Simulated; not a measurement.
**Optical spectrum of ZnBr2 (model structure), level by level**

Settings are changed, step by step, from a base run on ZnBr2 (model structure). The structure is a model built here, which may or may not match a known phase.

Main program and level: unnamed code; DFT, PBE, plane-wave PAW, default files, scalar-relativistic, independent-particle optical response without local fields.

## (1) Set-up

The cell holds 3 atoms: 2 Br and 1 Zn. Its edges and angles: a = 3.718 Å, b = 3.718 Å, c = 29.575 Å, α = 90.0°, β = 90.0°, γ = 60.0°. All Mn replaced by Zn in a single layer of MnBr2. Vacuum lies along c. The height across the vacuum is the one that the program set for its solve, not the one typed.

## (2) Relaxation

The structure was built or cut out here, so it is relaxed before any spectrum is computed.

This step: DFT, PBE, plane-wave PAW, default files, scalar-relativistic, relaxation.

Input file input.yaml:

```yaml
crystal:
  lattice:
    - [3.71808924, 0.0, 0.0]
    - [1.85904461, 3.21995973, 0.0]
    - [0.0, 0.0, 19.00877751]
  atoms:
    - { symbol: Br, position: [0.66666667, 0.66666667, 0.42405312] }
    - { symbol: Br, position: [0.33333333, 0.33333333, 0.57594688] }
    - { symbol: Zn, position: [0.0, 0.0, 0.5] }
  periodic: [true, true, false]
kpoints:
  mp_grid: { grid: [8, 8, 1] }
scf:
  occupations: { method: fermi_dirac, width: 0.05 }
hamiltonian:
  xc: pbe
  pseudopotentials: { kind: paw }
output:
  forces: true
  stress: true
relax:
  f_tol: 0.02
  max_steps: 50
  cell: {}
```

Run with:

```
$ dft run input.yaml --threads 4 --pin off --max-ram 8192MiB --backend cpu --events-out ev --progress --plain --runs-dir out
```

Numbers of over 12 decimals in the logs are rounded to 6 here.

What it wrote:

```text
[...]
F+E_penalty+E_count = -8887.84877965 eV   max|allowed force component| = 1.030e-3 eV/Å   (the final SCF, on the basis selected at the relaxed cell)
  cell:  # Å, volume = 369.4334 Å³
    - [3.797896, 5.897427952228229e-9, 0]
    - [1.898948, 3.289075, 0]
    - [0, 0, 29.574629]
  atoms:
    - { symbol: Br, position: [0.666667, 0.666667, 0.271207] }
    - { symbol: Br, position: [0.333333, 0.333333, 0.371532] }
    - { symbol: Zn, position: [0, 0, 0.321370] }
[key lines of the parts left out:]
SCF converged after 7 iterations
Free energy (F): -8887.848780 eV
Fermi energy:    -5.312635 eV
P = ½ c Tr σ = 0.0005 N/m
```

It took 6.7 s on 4 threads of Intel Xeon Platinum 8488C (Sapphire Rapids), shared host; peak memory 0.69 GiB.

With the open boundary the program solves in a cell lengthened to 29.6 Å along the normal; volumes below are of that cell.

The steps of the relaxation:

| step | energy less that of the first step (eV) | largest force component (eV/Å) | volume (Å³) |
| --- | --- | --- | --- |
| 1 | 0.0000 | 0.5006 | 354.07 |
| 2 | -0.0353 | 0.2265 | 358.94 |
| 3 | -0.0497 | 0.0308 | 364.71 |
| 4 | -0.0513 | 0.0101 | 368.57 |
| 5 | -0.0513 | 0.0006 | 369.43 |
| 6* | -0.0521 | 0.0010 | 369.43 |

Relaxation steps marked * repeat the geometry before them on a plane-wave basis chosen anew for their cell, so energy and pressure can jump there.

Forces are held to the 12 operations that the run works with; a distortion that breaks them can't arise in this run.

| cell as run | before | after | change |
| --- | --- | --- | --- |
| a (Å) | 3.718 | 3.798 | +2.1 % |
| b (Å) | 3.718 | 3.798 | +2.1 % |

The atoms that moved most (Å, along periodic axes as changes of fractional coordinates times the final cell, across vacuum about the mean position):

| atom | dx | dy | dz | length |
| --- | --- | --- | --- | --- |
| Br2 | 0.000 | 0.000 | 0.040 | 0.040 |
| Br1 | 0.000 | 0.000 | -0.040 | 0.040 |

The relaxed structure:

```xyz
3
Lattice="3.7979 0.0000 0.0000 1.8989 3.2891 0.0000 0.0000 0.0000 29.5746" Properties=species:S:1:pos:R:3
Br    3.7979    2.1927    8.0209
Br    1.8989    1.0964   10.9879
Zn    0.0000    0.0000    9.5044
```

The relaxation ends with a largest force component of 0.0010 eV/Å.

## (3) Spectrum

The spectrum is a sum over vertical transitions between filled and empty bands at the fixed density, so many empty bands are needed.

This step: DFT, PBE, plane-wave PAW, default files, scalar-relativistic, independent-particle optical response without local fields.

Input file input.yaml:

```yaml
crystal:
  lattice:
    - [3.7978961322, 5.9e-09, 0.0]
    - [1.898948061, 3.2890745344, 0.0]
    - [0.0, 0.0, 17.97]
  atoms:
    - { symbol: Br, position: [0.6666666667, 0.6666666667, 0.4174439554] }
    - { symbol: Br, position: [0.3333333333, 0.3333333333, 0.5825560446] }
    - { symbol: Zn, position: [0.0, 0.0, 0.5] }
kpoints:
  mp_grid: { grid: [8, 8, 1] }
scf:
  occupations: { method: fixed }
hamiltonian:
  xc: pbe
  pseudopotentials: { kind: paw }
output:
  optics:
    e_range: [0, 12]
    de: 0.05
    sigma: 0.1
    nscf_kmesh: { grid: [15, 15, 1] }
    bands: { spectra_wanted_up_to: 12 }
```

What it wrote:

```text
[...]
Crystal: 3 atoms, lattice volume = 224.473 Å³
Basis set: ecut = 420 eV, 4405 PW (Γ)
Bands: 17, of which v1, the nominal top of the filled ones, is band 13 counted from 1 (12 counted from 0)
[...]
k-points: 10 of 64
[...]
SCF 1 converged in 9 iterations: F = -8887.848940 eV  dr2 = 3.33e-13
[...]
SCF converged after 9 iterations
Free energy (F): -8887.848940 eV
[...]
Fermi energy:    -3.497680 eV
[...]
(head of the table of spectra)
# eps_inf(xx yy zz) = 2.372728 2.372728 2.177993
# eps_inf_bands = all
# eps_inf_summed_bands(xx yy zz) = 2.336215 2.336215 2.142283
# eps_inf_completed(xx yy zz) = 2.372728 2.372728 2.177993
# k_sum = mesh_cells
# eps2_relative_error = 0.0009
# eps_inf_relative_error = 0.0042
# f_sum_n_eff(xx yy zz) = 14.584411 14.584411 14.631522 of n_electrons = 26.000000
# f_sum_n_eff_momentum_only(xx yy zz) = 13.888221 13.888221 13.999497
# n_bands = 41
# n_bands_set_by = photon_energy
# valid_up_to_ev = 17.399735
# evaluated_top_ev = 34.550000
# all_electron_strengths = true
# band_completion = completed
# lanczos_steps = 10
# wanted_up_to_ev = 12.000000
# change_inside_cells = 0.0011 (estimated)
```

It took 12 s on 4 threads; peak memory 1.1 GiB; 46 s of CPU time.

Numbers from this step:

```
static polarisability along x                         : 1.963 Å
onset (0.5 % absorbance, or the direct gap if higher) : 3.678 eV
strongest absorbance peak                             : 6.601 eV
peak absorbance                                       : 21.02 %
least direct gap on the mesh                          : 3.545 eV
bands summed                                          : 41
spectra valid up to                                   : 17.40 eV
program's estimate of the k-sum error in Im epsilon   : 0.09 %
electrons in the f-sum                                : 14.58
```

The absorbance of the free sheet, E ∥ x or y has structure finer than the step of the table below, so its rows give means over 0.25 eV, whole bins alone (the curve runs from 0 to 12 eV). Peaks (eV: height): 5.200: 17.2, 6.600: 21.0, 8.200: 15.7, 9.150: 15.6, 10.050: 15.1.

Absorbance of the free sheet, E ∥ x or y against photon energy; means over each step:

photon energy (eV), absorbance of the free sheet, E ∥ x or y (%) and a bar:
```
     3.25        0.0 
     3.50        0.1 
     3.75        1.3 ##
     4.00        3.0 #####
     4.25        3.3 ######
     4.50        3.7 ######
     4.75        4.5 ########
     5.00       10.2 #################
     5.25       14.4 ########################
     5.50        8.1 ##############
     5.75        8.0 ##############
     6.00        7.7 #############
     6.25       11.7 ####################
     6.50       17.8 ##############################
     6.75       17.3 #############################
     7.00       11.4 ###################
     7.25        6.9 ############
     7.50        7.8 #############
     7.75        9.7 ################
     8.00       12.9 ######################
     8.25       14.1 ########################
     8.50        9.9 #################
     8.75       10.3 #################
     9.00       13.5 #######################
     9.25       13.5 #######################
     9.50       11.3 ###################
     9.75       10.7 ##################
    10.00       12.9 ######################
    10.25       11.3 ###################
    10.50       10.7 ##################
    10.75        8.8 ###############
    11.00        7.5 #############
    11.25        7.4 ############
    11.50        6.9 ############
    11.75        7.8 #############
```

## (4) Open boundary along the normal

Images of the sheet along the normal can still act on each other, so their distance or their coupling is changed.

Edit input.yaml of step 3 so:

```diff
@@ -9,2 +9,3 @@
     - { symbol: Zn, position: [0.0, 0.0, 0.5] }
+  periodic: [true, true, false]
 kpoints:
```

What it wrote:

```text
[...]
Crystal: 3 atoms, lattice volume = 371.426 Å³
Basis set: ecut = 420 eV, 7287 PW (Γ)
Bands: 17, of which v1, the nominal top of the filled ones, is band 13 counted from 1 (12 counted from 0)
[...]
k-points: 10 of 64
[...]
SCF 1 converged in 9 iterations: F = -8887.849004 eV  dr2 = 9.12e-12
[...]
SCF converged after 9 iterations
Free energy (F): -8887.849004 eV
[...]
Fermi energy:    -7.078085 eV
[...]
(head of the table of spectra)
# eps_inf(xx yy zz) = 1.829650 1.829650 1.711958
# eps_inf_bands = all
# eps_inf_summed_bands(xx yy zz) = 1.806935 1.806935 1.690007
# eps_inf_completed(xx yy zz) = 1.829650 1.829650 1.711958
# k_sum = mesh_cells
# eps2_relative_error = 0.0009
# eps_inf_relative_error = 0.0044
# f_sum_n_eff(xx yy zz) = 14.518548 14.518548 14.598055 of n_electrons = 26.000000
# f_sum_n_eff_momentum_only(xx yy zz) = 13.817279 13.817279 13.957591
# n_bands = 48
# n_bands_set_by = photon_energy
# valid_up_to_ev = 17.120910
# evaluated_top_ev = 35.000000
# all_electron_strengths = true
# band_completion = completed
# lanczos_steps = 9
# wanted_up_to_ev = 12.000000
# change_inside_cells = 0.0008 (estimated)
```

Elapsed: 24 s, on 4 threads; peak memory 1.2 GiB.

Numbers from this step:

```
strongest absorbance peak : 6.600 eV
peak absorbance           : 21.04 %
bands summed              : 48
spectra valid up to       : 17.12 eV
electrons in the f-sum    : 14.52
```

The absorbance of the free sheet has structure finer than the step of the table below, so its rows give means over 0.25 eV, whole bins alone (the curve runs from 0 to 12 eV). Peaks (eV: height): base run 5.200: 17.2, 6.600: 21.0, 8.200: 15.7, 9.150: 15.6, 10.050: 15.1; open boundary along the normal 5.200: 17.2, 6.600: 21.0, 8.200: 15.6, 9.150: 15.3, 10.100: 16.2.

The runs together. Table of absorbance of the free sheet by photon energy; means over each step:

| photon energy (eV) | base run (%) | open boundary along the normal (%) |
| --- | --- | --- |
| 3.25 | 1.5e-4 | 1.5e-4 |
| 3.50 | 0.0811 | 0.0810 |
| 3.75 | 1.27 | 1.27 |
| 4.00 | 3.03 | 3.03 |
| 4.25 | 3.27 | 3.27 |
| 4.50 | 3.66 | 3.66 |
| 4.75 | 4.53 | 4.53 |
| 5.00 | 10.2 | 10.2 |
| 5.25 | 14.4 | 14.4 |
| 5.50 | 8.10 | 8.10 |
| 5.75 | 8.04 | 8.04 |
| 6.00 | 7.72 | 7.72 |
| 6.25 | 11.7 | 11.6 |
| 6.50 | 17.8 | 17.8 |
| 6.75 | 17.3 | 17.3 |
| 7.00 | 11.4 | 11.4 |
| 7.25 | 6.88 | 6.93 |
| 7.50 | 7.76 | 7.47 |
| 7.75 | 9.66 | 9.48 |
| 8.00 | 12.9 | 13.4 |
| 8.25 | 14.1 | 14.0 |
| 8.50 | 9.91 | 9.86 |
| 8.75 | 10.3 | 10.4 |
| 9.00 | 13.5 | 13.4 |
| 9.25 | 13.5 | 13.6 |
| 9.50 | 11.3 | 11.3 |
| 9.75 | 10.7 | 10.3 |
| 10.00 | 12.9 | 12.7 |
| 10.25 | 11.3 | 11.8 |
| 10.50 | 10.7 | 9.87 |
| 10.75 | 8.75 | 9.21 |
| 11.00 | 7.50 | 8.16 |
| 11.25 | 7.39 | 7.32 |
| 11.50 | 6.93 | 7.18 |
| 11.75 | 7.80 | 7.67 |

The static polarisability stays at 1.96 Å, the least direct gap stays at 3.54 eV, the onset stays at 3.68 eV and the strongest peak stays at 6.60 eV, at 1.9 times the base run's time.

## (5) Functional PBEsol

Another local or semilocal functional on the same cell shows how much of the result is the choice of functional.

This step: DFT, PBEsol, plane-wave PAW, default files, scalar-relativistic, independent-particle optical response without local fields.

Edit input.yaml of step 4 so:

```diff
@@ -9,3 +9,2 @@
     - { symbol: Zn, position: [0.0, 0.0, 0.5] }
-  periodic: [true, true, false]
 kpoints:
@@ -15,3 +14,3 @@
 hamiltonian:
-  xc: pbe
+  xc: pbesol
   pseudopotentials: { kind: paw }
```

What it wrote:

```text
[...]
Crystal: 3 atoms, lattice volume = 224.473 Å³
Basis set: ecut = 420 eV, 4405 PW (Γ)
Bands: 17, of which v1, the nominal top of the filled ones, is band 13 counted from 1 (12 counted from 0)
[...]
k-points: 10 of 64
[...]
SCF 1 converged in 9 iterations: F = -8756.243993 eV  dr2 = 1.71e-12
[...]
SCF converged after 9 iterations
Free energy (F): -8756.243993 eV
[...]
Fermi energy:    -3.541513 eV
[...]
(head of the table of spectra)
# eps_inf(xx yy zz) = 2.408753 2.408753 2.191355
# eps_inf_bands = all
# eps_inf_summed_bands(xx yy zz) = 2.372393 2.372393 2.155914
# eps_inf_completed(xx yy zz) = 2.408753 2.408753 2.191355
# k_sum = mesh_cells
# eps2_relative_error = 0.0010
# eps_inf_relative_error = 0.0041
# f_sum_n_eff(xx yy zz) = 14.601004 14.601004 14.660242 of n_electrons = 26.000000
# f_sum_n_eff_momentum_only(xx yy zz) = 13.899243 13.899243 14.025663
# n_bands = 41
# n_bands_set_by = photon_energy
# valid_up_to_ev = 17.370745
# evaluated_top_ev = 34.650000
# all_electron_strengths = true
# band_completion = completed
# lanczos_steps = 10
# wanted_up_to_ev = 12.000000
# change_inside_cells = 0.0011 (estimated)
```

Run time: 12 s. Hardware: 4 threads; peak memory 1 GiB; 46 s of CPU time.

Numbers from this step:

* static polarisability along x: 2.015 Å
* onset (0.5 % absorbance, or the direct gap if higher): 3.613 eV
* strongest absorbance peak: 6.485 eV
* peak absorbance: 21.12 %
* least direct gap on the mesh: 3.478 eV
* bands summed: 41
* spectra valid up to: 17.37 eV
* program's estimate of the k-sum error in Im epsilon: 0.1 %
* electrons in the f-sum: 14.60

The absorbance of the free sheet has structure finer than the step of the table below, so its rows give means over 0.5 eV, whole bins alone (the curve runs from 0 to 12 eV). Peaks (eV: height): base run 5.20: 17.2, 6.60: 21.0, 8.20: 15.7, 9.15: 15.6, 10.05: 15.1; functional PBEsol 5.15: 17.3, 6.50: 21.0, 8.15: 15.7, 9.05: 15.4, 9.95: 15.7.

The runs together. Absorbance of the free sheet against photon energy; means over each step:

| photon energy (eV) | base run (%) | functional PBEsol (%) |
| --- | --- | --- |
| 3.0 | 0 | 0 |
| 3.5 | 0.188 | 0.390 |
| 4.0 | 2.80 | 3.04 |
| 4.5 | 3.74 | 3.85 |
| 5.0 | 10.4 | 11.4 |
| 5.5 | 9.17 | 9.04 |
| 6.0 | 8.30 | 9.07 |
| 6.5 | 17.0 | 17.8 |
| 7.0 | 11.4 | 10.6 |
| 7.5 | 7.83 | 7.74 |
| 8.0 | 12.8 | 13.2 |
| 8.5 | 10.6 | 10.4 |
| 9.0 | 13.2 | 13.5 |
| 9.5 | 11.4 | 11.0 |
| 10.0 | 12.1 | 12.2 |
| 10.5 | 10.3 | 10.0 |
| 11.0 | 7.66 | 7.41 |
| 11.5 | 7.26 | 7.04 |

The static polarisability goes from 1.96 to 2.01 Å, the least direct gap goes from 3.54 to 3.48 eV, the onset goes from 3.68 to 3.61 eV and the strongest peak goes from 6.60 to 6.48 eV, at about the same cost.

## (6) Another setting tried

In this try the input is made faulty on purpose, to show what that does.

This step: DFT, PBE, plane-wave PAW, default files, scalar-relativistic, independent-particle optical response without local fields.

input.yaml, the sections that differ from step 5:

```yaml
scf:
  occupations: { method: fixed }
  max_iter: 60
hamiltonian:
  xc: pbe
  pseudopotentials: { kind: paw }
output:
  optics:
    e_range: [0, 12]
    de: 0.05
    sigma: 0.03
    nscf_kmesh: { grid: [5, 5, 1] }
    bands: { spectra_wanted_up_to: 12 }
    kdotp_interpolation: "off"
# crystal, kpoints: as in step 5
```

What it wrote:

```text
[...]
Crystal: 3 atoms, lattice volume = 224.473 Å³
Basis set: ecut = 420 eV, 4405 PW (Γ)
Bands: 17, of which v1, the nominal top of the filled ones, is band 13 counted from 1 (12 counted from 0)
Symmetry: 12 space group operations
[...]
k-points: 10 of 64
[...]
SCF iter   1: F=—  HF=-8887.848119 eV  |F-HF|=—  |Δ(HF+E_count)|=         —  Δρ=6.93e-4  dr2=8.74e-4  ethr=1.77e-3  ⟨swp⟩=6.6  Hψ=1004  notcnv=0  defer=19
[...]
SCF iter   9: F=-8887.848940 eV  HF=-8887.848940 eV  |F-HF|=5.46e-12  |Δ(HF+E_count)|=  5.82e-11  Δρ=1.11e-8  dr2=3.33e-13  ethr=1.00e-12  ⟨swp⟩=12.1  Hψ=975  notcnv=0
SCF 1 converged in 9 iterations: F = -8887.848940 eV  dr2 = 3.33e-13
[...]
NSCF: frozen V_eff on 5 k-points
[...]
SCF converged after 9 iterations
Free energy (F): -8887.848940 eV
[...]
Internal energy: -8887.848940 eV  (E = F + TS)
E sigma→0 (E₀):  -8887.848940 eV
Fermi energy:    -3.497680 eV
[...]
--- Band table (eV; the first three rows and the last of 10) ---
  k-point 0: bands = [... 9 lower, -3.7834, -3.7834, -3.5310, -3.5310, 0.0139, 2.0122, 3.2428, 3.3200]
  k-point 1: bands = [... 9 lower, -4.1675, -4.0352, -3.9484, -3.4977, 0.5042, 2.6090, 3.2409, 3.4916]
  k-point 2: bands = [... 9 lower, -4.7112, -4.4727, -4.0265, -3.5523, 0.7505, 2.7600, 3.8777, 4.0435]
  k-point 9: bands = [... 9 lower, -5.8963, -5.4208, -4.1160, -3.9265, 0.7149, 4.1854, 4.2497, 5.4771]
```

The job ended after 3.1 s (4 threads; peak memory 0.51 GiB).

In the SCF lines HF is the Harris–Foulkes energy and dr2 the Hartree energy of the density residual, in eV; the loop may stop once dr2 is under the threshold and the program's other checks hold. Hψ counts applications of the Hamiltonian.

The run finished. A setting was moved off its sound value on purpose, so it serves as a test and not as the result.

The fault put into the input: a coarse mesh summed at its points with narrow lines (output.optics.kdotp_interpolation = "off", output.optics.nscf_kmesh.grid = [5, 5, 1] and output.optics.sigma = 0.03).

The cure is to go back to the base run's input.

The static polarisability goes from 1.96 to 2.04 Å and the least direct gap stays at 3.54 eV, in 25 % of the base run's time. The lines are 0.03 eV wide here and 0.1 eV there, which moves peaks by itself.

The absorbance of the free sheet has structure finer than the step of the table below, so its rows give means over 0.5 eV, whole bins alone (the curve runs from 0 to 12 eV). Peaks (eV: height): sound run 5.20: 17.2, 6.60: 21.0, 8.20: 15.7, 9.15: 15.6, 10.05: 15.1; this run 3.80: 27.9, 5.05: 46.0, 6.25: 42.8, 6.55: 46.9, 7.95: 28.4, 9.00: 27.5, 9.20: 39.5.

The runs together. Table of absorbance of the free sheet by photon energy; means over each step:

| photon energy (eV) | sound run (%) | this run (%) |
| --- | --- | --- |
| 3.0 | 0 | 0 |
| 3.5 | 0.188 | 0.157 |
| 4.0 | 2.80 | 3.30 |
| 4.5 | 3.74 | 1.27 |
| 5.0 | 10.4 | 10.4 |
| 5.5 | 9.17 | 4.24 |
| 6.0 | 8.30 | 5.46 |
| 6.5 | 17.0 | 16.4 |
| 7.0 | 11.4 | 5.19 |
| 7.5 | 7.83 | 4.85 |
| 8.0 | 12.8 | 13.5 |
| 8.5 | 10.6 | 7.48 |
| 9.0 | 13.2 | 15.3 |
| 9.5 | 11.4 | 10.6 |
| 10.0 | 12.1 | 9.53 |
| 10.5 | 10.3 | 11.3 |
| 11.0 | 7.66 | 4.02 |
| 11.5 | 7.26 | 7.52 |

(Continued in part 2 of 2.)

[Logs are printed without paths, hosts, clocks, repeated set-up lines and the standing remarks that a program may print on its own settings, such as how far it seeks lower states.]

[Hosts, paths, dates, database ids (printed as entryN), source tags and the programs' standing remarks are cut or masked in the printed files.]
